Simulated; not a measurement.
# O_i (6-fold void) in ZnO (P6_3mc), charge +1, part 2 of 2

One charge state (+1) of a self-interstitial in ZnO (P6_3mc), run in a cell of 72 host atoms with 1 O put in.

Plane-wave PAW DFT, r2SCAN; relaxation and single points of a defect supercell at fixed charge in a uniform background.

So far. Step 2 (Relaxing the atoms, r2SCAN): Among the atoms that came to bonding distance: O67–O73 1.35 Å (from 1.90).

### Step 3. Single point on the relaxed structure

Level of this step: plane-wave PAW DFT, r2SCAN; single point of a charged defect supercell on the structure relaxed with r2SCAN; PAW set soft_1.

The relaxed structure is kept and the sampling changed to a 2×2×2 shifted mesh. This run also reports how far each state near the gap is spread, and the spin density at the nuclei.

The sampling is now a 2×2×2 shifted mesh.

File qp1_M1.point/input.yaml:

```yaml
crystal:
  checkpoint: "../qp1_M1.relax.run"
  host: checkpoint
total_charge: 1
basis:
  ecutwfc: 500
  xc_grid: 2
hamiltonian:
  xc: r2scan
  pseudopotentials: { kind: paw, paw: { folder: soft_1 } }
kpoints:
  mp_grid: { grid: [2, 2, 2], shift: [0.5, 0.5, 0.5] }
magnetization:
  spin_polarized: true
  initial_magnetization: 1
  spin_locking: { lock_magnetization: hard }
scf:
  occupations: { method: fermi_dirac, width: 0.01 }
  max_iter: 80
output:
  forces: true
  eigenvalues: true
  charged_corrections:
    epsilon: [5.3, 5.3, 5.34]
    static_epsilon: [10.07, 10.07, 10.93]
    defect_position: [0.719085, 0.771503, 0.345078]
  eigenstates: { localisation: true }
  populations: true
  efg: {}
checkpoint:
  read: "../qp1_M1.relax.run"
  write: "../qp1_M1.point.run"
  compress: false
  write_wavefunctions: false
  write_every: 100000
```

Command:

```
$ dft run input.yaml --threads 4 --pin off --max-ram 15073MiB --backend cpu --events-out ev --progress --plain --runs-dir out
```

Numbers of over 12 decimals in the logs are rounded to 6 here.

The program printed:

```text
[...]
crystal.checkpoint: the structure is that of <dir>, a `relax` run, at its step 14: its result, under r2scan at a charge of 1 e; 73 atoms read, 0 with a starting moment; crystal.structure_sha256 for this input is
[...]
Crystal: 73 atoms, lattice volume = 850.248 Å³
Basis set: ecut = 500 eV, 21561 PW (Γ), exchange–correlation on 144×144×160 points (8 copies of the dense FFT grid, shifted against one another)
Bands: 400, of which v1, the nominal top of the filled ones, is band 327 counted from 1 (326 counted from 0)
Symmetry: 1 space group operations
[...]
k-points: 4 of 8 (time reversal used)
[...]
Stability of the state it starts from, as read at its close in the collinear treatment: not read, because the mixer in use, unlike msr1, does not test its closes by its own steps (another_mixer); its run was given moments
Starting moments: Σ|m| = 1 μB on 73 of 73 sites; this step starts from the density that it was given
[...]
SCF iter  15: F=-140788.759022 eV  HF=-140788.759022 eV  |F-HF|=4.66e-10  |Δ(HF+E_count)|=   1.81e-8  Δρ=8.14e-7 (↑5.89e-7 ↓8.14e-7)  dr2=8.91e-9  dr2_τ=8.23e-11  dr2_m=2.73e-10  M=1.000 μB ∫|m|=1.136 μB  ethr=3.20e-12  ⟨swp⟩=3.9  Hψ=9878  notcnv=0
SCF 1 converged in 15 iterations: F = -140788.759022 eV  dr2 = 8.91e-9
[...]
this state was not tested for a lower state beside it, because the mixer in use, unlike msr1, does not test its closes by its own steps (another_mixer; see scf.mixing.algorithm and scf.lower_state_search)
SCF converged after 15 iterations
Magnetization: 1.0000 μB (327.0000 up, 326.0000 down)
Absolute magnetization: 1.1411 μB (∫|ρ↑−ρ↓|, with the PAW one-centre terms)
[...]
Per-site moments (μB) at R_I (Å): [(0.00041435, 0.809152), (0.00031338, 0.810064), (0.000936774, 0.788755), [... 70 left out ...]
Free energy (F): -140788.759022 eV
[...]
Internal energy: -140788.758820 eV  (E = F + TS)
E sigma→0 (E₀):  -140788.758921 eV
Entropy (-TS):   -0.000203 eV (-0.003 meV/atom)
Fermi energy:    7.023662 (↑ 8.017456, ↓ 7.021501) eV
[...]
--- Forces (eV/Å), atoms counted from 1 ---
  atom   1  Zn    -0.01101899     0.00519059     0.00237752
  atom   2  Zn     0.00922542    -0.00428406     0.01163116
  [... 30 atoms left out ...]
  atom  33  Zn     0.00345127     0.01096121    -0.00276831
  [... 1 atom left out ...]
  atom  35  O     -0.00031380     0.00957767     0.00168161
  [... 2 atoms left out ...]
  atom  38  Zn    -0.00339044    -0.01060028     0.00567521
  [... 2 atoms left out ...]
  atom  41  Zn    -0.00029879     0.00624663    -0.00647766
  [... 1 atom left out ...]
  atom  43  O     -0.00156267    -0.00092356    -0.00965287
  [... 21 atoms left out ...]
  atom  65  Zn    -0.00210388    -0.01266979     0.01726403
  [... 1 atom left out ...]
  atom  67  O      0.01503819     0.00072885     0.00343850
  atom  68  O     -0.02432221     0.01954517    -0.02179233
  [... 1 atom left out ...]
  atom  70  Zn     0.01711955     0.03114066     0.00059819
  [... 2 atoms left out ...]
  atom  73  O     -0.00883572    -0.02611954     0.01857030
  max |Σ_I F_I| component: 2.88e-2 eV/Å
--- PAW observables at the nuclei: V_zz in 10²¹ V/m², potentials from the cell's mean, atoms counted from 1 ---
  [... 64 lines on atoms farther from the defect left out ...]
  atom  33  Zn V_zz =    +1.135748   η = 0.3824   by run symmetry: allowed
            electrostatic potential = -3945.977960 V   contact ρ = 169864.828461 e/Å³   contact ρ_s (e/Å³): all electrons -0.011705, valence -0.010864
  [... 2 lines on atoms farther from the defect left out ...]
  atom  35  O  V_zz =    +1.584013   η = 0.1972   by run symmetry: allowed
[...]
atom  38  Zn V_zz =    -0.625082   η = 0.3574   by run symmetry: allowed
[...]
atom  41  Zn V_zz =    +1.366981   η = 0.8244   by run symmetry: allowed
[...]
atom  43  O  V_zz =    +1.060220   η = 0.5713   by run symmetry: allowed
[...]
atom  65  Zn V_zz =   +11.697580   η = 0.0635   by run symmetry: allowed
[...]
atom  67  O  V_zz =   +23.225376   η = 0.6664   by run symmetry: allowed
[...]
atom  68  O  V_zz =    +1.625925   η = 0.5253   by run symmetry: allowed
[...]
atom  70  Zn V_zz =   +10.997867   η = 0.1175   by run symmetry: allowed
[...]
atom  73  O  V_zz =   -26.184333   η = 0.8820   by run symmetry: allowed
[...]
F Makov-Payne    = n/a  (the rows are of the electrons' constant alone; dft place-levels tells what screens the charge)
[...]
--- Band table (eV; the first three rows and the last of 8) ---
[...]
[... further k-points left out ...]
--- Löwdin populations: 73 sites ---
  site symbol       q [e]    m [muB]
     0     Zn     10.5091     0.0001
     1     Zn     10.5121     0.0001
  [... 30 atoms left out ...]
    32     Zn     10.5090     0.0002
  [... 1 atom left out ...]
    34      O      7.3049     0.0013
  [... 2 atoms left out ...]
    37     Zn     10.5074     0.0006
  [... 2 atoms left out ...]
    40     Zn     10.5085    -0.0001
  [... 1 atom left out ...]
    42      O      7.2875     0.0523
  [... 21 atoms left out ...]
    64     Zn     10.4915     0.0175
  [... 1 atom left out ...]
    66      O      6.4607     0.3640
    67      O      7.2963     0.0349
  [... 1 atom left out ...]
    69     Zn     10.4950     0.0146
  [... 2 atoms left out ...]
    72      O      6.4543     0.3582
  spilling = 0.009025 (of n_electrons = 653.000000)
```

It took 9.7 min on 4 threads of Arm Neoverse V2, shared host; peak memory 8.3 GiB.

In the SCF lines HF is the Harris–Foulkes energy and dr2 the Hartree energy of the density residual, in eV; the loop may stop once dr2 is under the threshold and the program's other checks hold. Hψ counts applications of the Hamiltonian.

Under r2SCAN at a 2×2×2 shifted mesh the largest force component on this structure is 0.05 eV/Å.

States next to the filling edge at the first k-point, on the run's own zero (eigenstates.tsv). The participation number counts the atoms that a state is spread over, of 73; bands count from 0.

| spin | band | energy (eV) | occupation | participation | largest share on | share |
| --- | --- | --- | --- | --- | --- | --- |
| down | 320 | 6.600 | 1.00 | 47.8 | O73 | 0.06 |
| down | 321 | 6.618 | 1.00 | 52.5 | O52 | 0.04 |
| down | 322 | 6.624 | 1.00 | 56.1 | O59 | 0.04 |
| down | 323 | 6.655 | 1.00 | 23.0 | O73 | 0.13 |
| down | 324 | 6.766 | 1.00 | 58.4 | O11 | 0.03 |
| down | 325 | 6.842 | 1.00 | 57.7 | O31 | 0.03 |
| down | 326 | 7.095 | 0.00 | 4.8 | O67 | 0.33 |
| down | 327 | 9.678 | 0.00 | 71.1 | O27 | 0.02 |
| down | 328 | 10.500 | 0.00 | 60.7 | Zn61 | 0.03 |
| down | 329 | 10.562 | 0.00 | 59.2 | Zn69 | 0.03 |
| down | 330 | 10.865 | 0.00 | 68.1 | Zn26 | 0.02 |
| up | 321 | 6.555 | 1.00 | 53.0 | O56 | 0.04 |
| up | 322 | 6.607 | 1.00 | 56.6 | O47 | 0.04 |
| up | 323 | 6.614 | 1.00 | 53.7 | O63 | 0.04 |
| up | 324 | 6.627 | 1.00 | 53.8 | O52 | 0.04 |
| up | 325 | 6.757 | 1.00 | 56.8 | O11 | 0.03 |
| up | 326 | 6.835 | 1.00 | 55.3 | O31 | 0.03 |
| up | 327 | 9.670 | 0.00 | 71.1 | O27 | 0.02 |
| up | 328 | 10.486 | 0.00 | 60.8 | Zn54 | 0.03 |
| up | 329 | 10.546 | 0.00 | 59.1 | Zn69 | 0.03 |
| up | 330 | 10.852 | 0.00 | 68.2 | Zn26 | 0.02 |
| up | 331 | 11.406 | 0.00 | 68.2 | Zn22 | 0.02 |

Under r2SCAN at the first k-point of a 2×2×2 shifted mesh, the highest filled state is spin down, spread over 58 of 73 atoms, and the lowest empty one, 0.25 eV above it, is spin down, spread over 5 of 73 atoms.

Valence electrons by atom (Löwdin), nearest atoms first, with the excess over far atoms of the same element, which can also hold differences between inequivalent host sites (the log counts sites from 0):

| atom | distance from the centre (Å) | electrons | excess |
| --- | --- | --- | --- |
| O73 | 1.23 | 6.454 | -0.856 |
| Zn41 | 1.95 | 10.508 | -0.005 |
| O43 | 1.95 | 7.288 | -0.023 |
| O68 | 2.02 | 7.296 | -0.014 |
| Zn70 | 2.07 | 10.495 | -0.019 |
| Zn65 | 2.11 | 10.492 | -0.022 |
| O67 | 2.45 | 6.461 | -0.850 |
| O35 | 2.92 | 7.305 | -0.005 |

The largest moments in the atoms' spheres: O67 0.24, O73 0.23, O43 0.05, O19 0.03, Zn65 0.03, O68 0.03 μB.

Isotropic hyperfine couplings from the contact spin densities (Fermi contact term with core polarisation, no dipolar part), the largest:

| atom | isotope | distance from the centre (Å) | contact spin density (e/Å³) | A (MHz) |
| --- | --- | --- | --- | --- |
| O67 | 17O | 2.45 | 0.494 | -44.4 |
| O73 | 17O | 1.23 | 0.467 | -42.0 |
| Zn65 | 67Zn | 2.11 | -0.456 | -18.9 |
| Zn70 | 67Zn | 2.07 | -0.402 | -16.7 |
| Zn22 | 67Zn | 4.05 | -0.227 | -9.4 |
| O43 | 17O | 1.95 | 0.104 | -9.4 |
| Zn62 | 67Zn | 3.20 | -0.197 | -8.2 |
| O19 | 17O | 4.94 | 0.0784 | -7.0 |
| O68 | 17O | 2.02 | 0.0589 | -5.3 |
| O64 | 17O | 4.41 | 0.0571 | -5.1 |

From the caveats of place-levels on the r2SCAN run of this state at a 2×2×2 shifted mesh, each cut to its opening words:

- charge +1 (1 μB): a band-filling correction moves a carrier to the host's band edge, which changes its energy by -0.102 eV
- charge +1 (1 μB): its displacements don't fall off away from the defect: farther atoms stand 0.028 Å off the host's places
- charge +1 (1 μB): flagged: stability check not made

### Step 4. What came out

```
charge                                                                 : +1
total moment                                                           : 1.00 μB, locked in the input
energy gained in the first finished relaxation of this state as set up : 4.07 eV, from the start as set up
largest displacement from the places given at the start                : 1.23 Å
neighbours of O73                                                      : O 1.35, Zn 2.01, Zn 2.02, O 2.66, Zn 2.75, O 2.81, Zn 2.82 Å
highest filled state at the first k-point                              : spin down, spread over 58 of 73 atoms
lowest empty state at the first k-point                                : 0.25 eV above it, spin down, spread over 5 of 73 atoms
largest moment in an atom's sphere                                     : 0.24 μB on O67; 1 other comes within a tenth of that
```

At charge +1 the cell relaxes by 4.07 eV from its start (a figure that depends in part on that start) in its first finished relaxation; after the last one (r2SCAN) atoms stand up to 1.23 Å from the places given at the start; at the first k-point the highest filled state is spread over 58 of 73 atoms and the lowest empty one lies 0.25 eV above it. place-levels (r2SCAN) holds charge +1 at 1 μB, and puts (+1/0) at -0.01 eV (with band filling) above the valence top, with a gap of 1.23 eV. The energy fell by 4.074 eV from the randomly displaced start; against the sites as typed, O73 ends farthest off, by 1.23 Å, once the mean shift is taken out. O73 ends 1.23 Å from where it was put, so the defect's name tells the start alone. Against a neutral run at the same places, place-levels reads the difference in charge as narrow (0.00 Å where it is widest against the cell, wide from 1.46 Å); the carrier so read can be that of either run. Under r2SCAN at a 2×2×2 shifted mesh, the place-levels run that reads this state adds a band-filling term of -0.10 eV, which it does where it finds carriers beyond a band edge of the host. Keep in mind: r2SCAN makes the gap too small and tends to spread out bound carriers.

[Logs are printed without paths, hosts, clocks, repeated set-up lines and the standing remarks that a program may print on its own settings, such as how far it seeks lower states.]

[Hosts, paths, dates, database ids (printed as entryN), source tags and the programs' standing remarks are cut or masked in the printed files.]

[A defect's name tells the site on which it was built; relaxed atoms can leave that site.]

[For some hosts the program warned that the k-mesh of the response run may be too coarse for force constants and the static dielectric constant; such warnings are not shown here.]
